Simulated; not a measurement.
# How the smearing shapes the phonons of TiS2 (P-3m1)

Does TiS2 (P-3m1) have a Kohn anomaly or a soft branch that a wide smearing hides? The first relaxation steps of the session are not shown, so no cell shown is the starting entry, unless a step says so.

Program: an electronic-structure code. Level of theory: DFT PBE, scalar-relativistic, plane waves, PAW. Results are calculated unless marked as measured.

## 1. The cell after earlier relaxation steps

Symmetry: P-3m1, No. 164, trigonal system. The conventional cell has a = 3.414 Å, b = 3.414 Å, c = 6.569 Å, α = 90.00°, β = 90.00°, γ = 120.00°. Nearest to Ti lie 6 S at 2.43 Å. S has 3 Ti at 2.43 Å nearest. Farther neighbours and most contacts between anions are not listed.

## 2. Tight relaxation

Residual forces and stress shift phonon frequencies, so the cell is relaxed again, with tight thresholds and the mesh and smearing of this input. Earlier relaxation steps are not shown.

Contents of input.yaml:

```yaml
crystal:
  lattice:
    - [3.4141029929, 0.0, 0.0]
    - [-1.7070514964, 2.956699923, 0.0]
    - [0.0, 0.0, 6.5694401621]
  atoms:
    - { symbol: Ti, position: [0.0, 0.0, 0.0] }
    - { symbol: S, position: [0.3333333333, 0.6666666667, 0.2161343485] }
    - { symbol: S, position: [0.6666666667, 0.3333333333, 0.7838656515] }
kpoints:
  mp_grid: { grid: [9, 9, 4] }
hamiltonian:
  xc: pbe
scf:
  occupations: { method: methfessel_paxton, width: 0.2 }
output:
  forces: true
  stress: true
  eigenvalues: true
relax:
  adjacent_minimum: "off"
  f_tol: 0.001
  max_steps: 60
  cell: { stress_tol: 0.01 }
```

The run is started by

```
> dft run input.yaml --threads 4 --pin off --max-ram 8192MiB --backend cpu --events-out ev --progress --plain --runs-dir out
```

Numbers of over 12 decimals in the logs are rounded to 6 here.

Output:

```text
[the first part of the log is left out]
  E_vxc        = -297.375098  (∫ρ·V_xc dr)
  E_paw        = -2246.721179  (= ΣΔE_a)
  E_vpaw       = -178.392951  (= ΣTr[D̂ρ^β])
  E_aug_tail   = 0.000129  (compensation charges beyond the density's cutoff)
  E_ewald      = -1131.939094
  E_smearing   = -0.001208  (= −TS)
  E_closure    = -0.000000  (closes the sum)
  Σ components = -4307.698013   (vs F -4307.698013, Δ=0.00e0)
--- Forces (eV/Å), atoms counted from 1 ---
  atom   1  Ti    -0.00000000     0.00000000     0.00000000
  atom   2  S      0.00000000     0.00000000    -0.00022674
  atom   3  S     -0.00000000    -0.00000000     0.00022674
  max |Σ_I F_I| component: 9.25e-18 eV/Å
--- Stress (GPa, compression-positive) ---
       -0.001421      -0.000000       0.000000
       -0.000000      -0.001421      -0.000000
        0.000000      -0.000000       0.002657
  P = ⅓ Tr σ = -0.0001 GPa (-0.001 kbar)
--- Band table (eV; the first three rows and the last of 43) ---
  k-point 0: bands = ["-51.6978", "-27.9268", "-27.8789", "-27.8789", "-7.5862", "-6.2803", "1.1581", "3.2196", "3.2196", "5.1180", "6.0053", "6.0053", "6.4339", "6.4339", "6.9117", "9.5635"]
  k-point 1: bands = ["-51.6978", "-27.9268", "-27.8789", "-27.8789", "-7.5550", "-6.3345", "1.3806", "3.2223", "3.2223", "4.5928", "5.9928", "5.9928", "6.4327", "6.4327", "7.1286", "9.5888"]
  k-point 2: bands = ["-51.6978", "-27.9268", "-27.8789", "-27.8789", "-7.5211", "-6.3909", "1.6578", "3.2250", "3.2250", "4.0902", "5.9804", "5.9804", "6.4315", "6.4315", "7.2708", "9.6142"]
  k-point 42: bands = ["-51.6845", "-27.9670", "-27.9670", "-27.8983", "-5.8584", "-5.8584", "1.7940", "1.7940", "2.0066", "3.2675", "3.6366", "3.6366", "7.1125", "7.5288", "7.5288", "9.3251"]
--- Relaxed structure (3 steps of the walk, 3 accepted, 1 SCFs on fresh bases) ---
  F+E_penalty+E_count = -4307.69801332 eV   max|allowed force component| = 2.267e-4 eV/Å   (the final SCF, on the basis selected at the relaxed cell)
  cell:  # Å, volume = 66.2557 Å³
    - [3.412267, -2.8852003933117077e-11, 0]
    - [-1.706134, 2.955110, 0]
    - [0, 0.0, 6.570623]
  atoms:
    - { symbol: Ti, position: [0, 0, 0.0] }
    - { symbol: S, position: [0.333333, 0.666667, 0.216328] }
    - { symbol: S, position: [0.666667, 0.333333, 0.783672] }
```

Run time: 2.7 s. Hardware: 4 threads of Arm Neoverse V2, shared host; peak memory 0.39 GiB; 9.5 s of CPU time.

Little changed from the start: no atom moved by 0.005 Å and no cell edge by 0.1 %.

Numbers from this step:

* gap by band count: 0.01056 eV
* pressure: -6.15e-5 GPa
* volume per atom: 22.09 Å³
* metallic on mesh: yes
* gap on the k-mesh: 0 eV

The largest force is now 2.3e-4 eV/Å and the largest stress component 0.0027 GPa, small enough for phonons.

## 3. Wavevectors along a line: Fermi–Dirac smearing of 0.1 eV

The smearing blurs the Fermi surface that screens the phonons; a Fermi–Dirac width is an electronic temperature.

Contents of input.yaml:

```yaml
crystal:
  lattice:
    - [3.4122671712, 0.0, 0.0]
    - [-1.7061335856, 2.9551100548, 0.0]
    - [0.0, 0.0, 6.5706227537]
  atoms:
    - { symbol: Ti, position: [0.0, 0.0, 0.0] }
    - { symbol: S, position: [0.3333333333, 0.6666666667, 0.216328329] }
    - { symbol: S, position: [0.6666666667, 0.3333333333, 0.783671671] }
kpoints:
  mp_grid: { grid: [18, 18, 6] }
hamiltonian:
  xc: pbe
scf:
  occupations: { method: fermi_dirac, width: 0.1 }
output:
  eigenvalues: true
phonons:
  method: dfpt
  qpoints:
    - [0, 0, 0]
    - [0.166666667, 0.0, 0.0]
    - [0.333333333, 0.0, 0.0]
    - [0.5, 0.0, 0.0]
```

Output:

```text
The run solves and reports these wavevectors of phonons.qpoints, in the list's order, at another value: [0.166666667, 0.0, 0.0] as [0.166667, 0.0, 0.0], [0.333333333, 0.0, 0.0] as [0.333333, 0.0, 0.0].
[...]
Crystal: 3 atoms, lattice volume = 66.256 Å³
Basis set: ecut = 420 eV, 1317 PW (Γ), exchange–correlation on 48×48×90 points (8 copies of the dense FFT grid, shifted against one another)
Bands: 16, of which v1, the nominal top of the filled ones, is band 12 counted from 1 (11 counted from 0)
Symmetry: 12 space group operations
k-points: 202 of 1944
[...]
SCF iter   1: F=—  HF=-4307.707912 eV  |F-HF|=—  |Δ(HF+E_count)|=         —  Δρ=3.13e-3  dr2=1.32e-2  ethr=1.77e-3  ⟨swp⟩=5.1  Hψ=17986  notcnv=0
[...]
SCF iter   9: F=-4307.706702 eV  HF=-4307.706702 eV  |F-HF|=1.82e-12  |Δ(HF+E_count)|=  1.73e-11  Δρ=5.20e-8  dr2=2.49e-12  ethr=1.00e-12  ⟨swp⟩=6.0  Hψ=14512  notcnv=0
SCF 1 converged in 9 iterations: F = -4307.706702 eV  dr2 = 2.49e-12
[...]
NSCF: frozen V_eff on 202 k-points
WARN: eigensolver did not converge in 14 slots of this pass, the one above among them; of largest residual over every band (k=41): 1 band(s) unlocked (lowest unlocked band 15, counted from 0; max residual 3.73e-4 eV among the unlocked bands, 3.73e-4 eV over every band); of lowest unlocked band (k=4): band 15
[...]
DFPT response loops at q = (0, 0, 0) (fractional): preconditioner auto → Kerker (q_TF=auto, 2.304 Å⁻¹) (partly filled bands, converged f_vac=0.124); β = 1.00, the filter's whole step (`scf.mixing.beta` (0.50) is not read by the response loops under this deck's `scf.mixing.preconditioner`; to damp them name `kerker` or `kerker_dos`, under which they read `scf.mixing.beta`, and type it under 1.00, their step now; both keys bind the ground state too); Broyden in place of MSR1
[...]
SCF converged after 9 iterations
Free energy (F): -4307.706702 eV
[...]
Internal energy: -4307.693678 eV  (E = F + TS)
E sigma→0 (E₀):  -4307.700190 eV
Entropy (-TS):   -0.013024 eV (-4.341 meV/atom)
Fermi energy:    5.883830 eV
[...]
--- Band table (eV; the first three rows and the last of 202) ---
  k-point 0: bands = [... 8 lower, 3.2208, 5.1174, 6.0049, 6.0049, 6.4369, 6.4369, 6.9144, 9.5651]
  k-point 1: bands = [... 8 lower, 3.2222, 4.8459, 5.9987, 5.9987, 6.4363, 6.4363, 7.0364, 9.5778]
  k-point 2: bands = [... 8 lower, 3.2249, 4.3437, 5.9862, 5.9862, 6.4351, 6.4351, 7.2086, 9.6032]
  k-point 201: bands = [... 8 lower, 2.0068, 3.2673, 3.6369, 3.6369, 7.1159, 7.5316, 7.5316, 9.3275]
--- Phonons (Γ-DFPT): 4 representative perturbations + reference (Σ response iterations 12) ---
  ASR residual: 6.484e-4 → 0.000e0 eV/Å²; symmetrization residual: 9.836e-7 eV/Å²
  ASR residual per site (eV/Å²): 6.48e-4 1.88e-5 1.88e-5
  Γ frequencies (cm⁻¹): 0.00 0.00 0.00 130.79 130.79 233.27 233.27 319.32 359.90
  non-analytic LO–TO correction: not included (Born effective charges unavailable; polar crystals: no LO–TO splitting at Γ)
--- Phonons (arbitrary-q DFPT): 4 explicit q-points ---
  q = [0, 0, 0] (of the zone-centre solve; hermiticity 1.51e-7, symmetrization 3.49e-13): -0.00 -0.00 0.00 130.79 130.79 233.27 233.27 319.32 359.90
  q = [0.166667, 0, 0] (4 solved perturbations in 5940 linear systems a pass and spin channel, the states on 1944 of 1944 k-point pairs; hermiticity 4.97e-7, symmetrization 2.43e-11): 30.12 65.00 114.44 142.51 231.60 242.81 294.40 322.12 344.65
[...]
sum rule: each row above includes the acoustic sum rule's correction from the zone centre's row sums; it moved no ω² by more than (1.92 cm⁻¹)²
```

Elapsed: 5.1 min, on 4 threads; peak memory 4.5 GiB; 20 min of CPU time.

The column dr2 measures how far the density is from self-consistency, as an energy; F and HF (Harris–Foulkes) agree once it is small.

Each wavevector solved by linear response. Table of frequency by |q| along the line; 7 of 9 lines:

```
|q| along the line (Å⁻¹)  mode 1 (cm⁻¹)  mode 2 (cm⁻¹)  mode 3 (cm⁻¹)  mode 4 (cm⁻¹)  mode 5 (cm⁻¹)  mode 6 (cm⁻¹)  mode 7 (cm⁻¹)
                   0.000              0              0              0            131            131            233            233
                   0.354           30.1             65            114            143            232            243            294
                   0.709           61.4           81.4            157            187            233            265            285
                   1.063            -53           88.7            178            198            229            266            275
```

## 4. Wavevectors along a line: Fermi–Dirac smearing of 0.25 eV

Each wavevector is solved by itself, so no interpolation smooths a dip of the branch.

Edit input.yaml of step 3 so:

```diff
@@ -14,3 +14,3 @@
 scf:
-  occupations: { method: fermi_dirac, width: 0.1 }
+  occupations: { method: fermi_dirac, width: 0.25 }
 output:
```

Wider smearing eases the sum over k-points of a metal but moves the result away from its zero-temperature value.

Output:

```text
band count auto-derived: 17 (N_el = 24.0; filled up to band 12; 16 by the electrons, moments and atoms)
[...]
Crystal: 3 atoms, lattice volume = 66.256 Å³
Basis set: ecut = 420 eV, 1317 PW (Γ), exchange–correlation on 48×48×90 points (8 copies of the dense FFT grid, shifted against one another)
Bands: 17, of which v1, the nominal top of the filled ones, is band 12 counted from 1 (11 counted from 0)
Symmetry: 12 space group operations
k-points: 202 of 1944
[...]
SCF iter   1: F=—  HF=-4307.763810 eV  |F-HF|=—  |Δ(HF+E_count)|=         —  Δρ=1.65e-3  dr2=1.55e-3  ethr=1.77e-3  ⟨swp⟩=5.0  Hψ=17717  notcnv=0
[...]
SCF iter   9: F=-4307.763856 eV  HF=-4307.763856 eV  |F-HF|=2.73e-12  |Δ(HF+E_count)|=  2.73e-12  Δρ=6.81e-9  dr2=2.42e-14  ethr=1.00e-12  ⟨swp⟩=5.0  Hψ=13249  notcnv=0
SCF 1 converged in 9 iterations: F = -4307.763856 eV  dr2 = 2.42e-14
[...]
SCF converged after 9 iterations
Free energy (F): -4307.763856 eV
[...]
Internal energy: -4307.584915 eV  (E = F + TS)
E sigma→0 (E₀):  -4307.674385 eV
Entropy (-TS):   -0.178941 eV (-59.647 meV/atom)
Fermi energy:    5.789561 eV
[...]
--- Band table (eV; the first three rows and the last of 202) ---
  k-point 0: bands = [... 8 lower, 3.2355, 5.1037, 5.9922, 5.9922, 6.4889, 6.4889, 6.9589, 9.5906, ... 1 higher]
  k-point 1: bands = [... 8 lower, 3.2368, 4.8336, 5.9860, 5.9860, 6.4883, 6.4883, 7.0802, 9.6033, ... 1 higher]
  k-point 2: bands = [... 8 lower, 3.2396, 4.3316, 5.9736, 5.9736, 6.4871, 6.4871, 7.2529, 9.6288, ... 1 higher]
  k-point 201: bands = [... 8 lower, 2.0049, 3.2608, 3.6389, 3.6389, 7.1712, 7.5766, 7.5766, 9.3687, ... 1 higher]
[...]
ASR residual: 9.431e-4 → 0.000e0 eV/Å²; symmetrization residual: 2.019e-6 eV/Å²
  ASR residual per site (eV/Å²): 9.43e-4 5.56e-5 5.56e-5
  Γ frequencies (cm⁻¹): 0.00 0.00 0.00 164.30 164.30 231.87 231.87 315.25 357.56
[...]
--- Phonons (arbitrary-q DFPT): 4 explicit q-points ---
[...]
```

Run time: 5.8 min. Hardware: 4 threads; peak memory 4.9 GiB; 23 min of CPU time.

This step gave:

```
gap by band count : 0.03747 eV
```

Each wavevector solved by linear response. The frequency by |q| along the line; 7 of 9 lines:

```
|q| along the line (Å⁻¹)  mode 1 (cm⁻¹)  mode 2 (cm⁻¹)  mode 3 (cm⁻¹)  mode 4 (cm⁻¹)  mode 5 (cm⁻¹)  mode 6 (cm⁻¹)  mode 7 (cm⁻¹)
                   0.000              0              0              0            164            164            232            232
                   0.354           28.8           68.0            108            170            231            242            251
                   0.709           82.5            107            174            180            233            263            282
                   1.063            101            109            186            197            230            263            272
```

Against step 3 (now smearing width 0.25 eV), the free energy moves by -19.1 meV an atom.

## 5. Wavevectors along a line: Fermi–Dirac smearing of 0.04 eV

The smearing blurs the Fermi surface that screens the phonons; a Fermi–Dirac width is an electronic temperature.

Edit input.yaml of step 4 so:

```diff
@@ -14,3 +14,3 @@
 scf:
-  occupations: { method: fermi_dirac, width: 0.25 }
+  occupations: { method: fermi_dirac, width: 0.04 }
 output:
```

Narrower smearing comes nearer the zero-temperature value but asks more of the mesh.

Output:

```text
[...]
Crystal: 3 atoms, lattice volume = 66.256 Å³
Basis set: ecut = 420 eV, 1317 PW (Γ), exchange–correlation on 48×48×90 points (8 copies of the dense FFT grid, shifted against one another)
Bands: 16, of which v1, the nominal top of the filled ones, is band 12 counted from 1 (11 counted from 0)
Symmetry: 12 space group operations
k-points: 202 of 1944
[...]
SCF iter   1: F=—  HF=-4307.703737 eV  |F-HF|=—  |Δ(HF+E_count)|=         —  Δρ=3.59e-3  dr2=1.72e-2  ethr=1.77e-3  ⟨swp⟩=5.9  Hψ=17951  notcnv=0
[...]
SCF iter   9: F=-4307.702089 eV  HF=-4307.702089 eV  |F-HF|=6.37e-12  |Δ(HF+E_count)|=  4.00e-11  Δρ=1.01e-7  dr2=8.20e-12  ethr=1.00e-12  ⟨swp⟩=4.9  Hψ=15488  notcnv=0
SCF 1 converged in 9 iterations: F = -4307.702089 eV  dr2 = 8.20e-12
[...]
SCF converged after 9 iterations
Free energy (F): -4307.702089 eV
[...]
Internal energy: -4307.700624 eV  (E = F + TS)
E sigma→0 (E₀):  -4307.701356 eV
Entropy (-TS):   -0.001465 eV (-0.488 meV/atom)
Fermi energy:    5.967850 eV
[...]
--- Band table (eV; the first three rows and the last of 202) ---
  k-point 0: bands = [... 8 lower, 3.2203, 5.1193, 6.0084, 6.0084, 6.4310, 6.4310, 6.9089, 9.5630]
  k-point 1: bands = [... 8 lower, 3.2217, 4.8476, 6.0021, 6.0021, 6.4304, 6.4304, 7.0310, 9.5757]
  k-point 2: bands = [... 8 lower, 3.2244, 4.3451, 5.9897, 5.9897, 6.4292, 6.4292, 7.2032, 9.6010]
  k-point 201: bands = [... 8 lower, 2.0087, 3.2697, 3.6367, 3.6367, 7.1092, 7.5265, 7.5265, 9.3229]
[...]
ASR residual: 1.598e-4 → 0.000e0 eV/Å²; symmetrization residual: 3.915e-6 eV/Å²
  ASR residual per site (eV/Å²): 1.60e-4 1.10e-5 1.10e-5
  Γ frequencies (cm⁻¹): 0.00 0.00 0.00 124.36 124.36 233.17 233.17 320.10 360.93
[...]
--- Phonons (arbitrary-q DFPT): 4 explicit q-points ---
[...]
```

Elapsed: 4.9 min, on 4 threads; peak memory 4.4 GiB.

(Part 1 of 2 ends here.)

[Logs are printed without paths, hosts, clocks, repeated set-up lines and the standing remarks that a program may print on its own settings, such as how far it seeks lower states.]

[Hosts, paths, dates, database ids (printed as entryN), source tags and the programs' standing remarks are cut or masked in the printed files.]
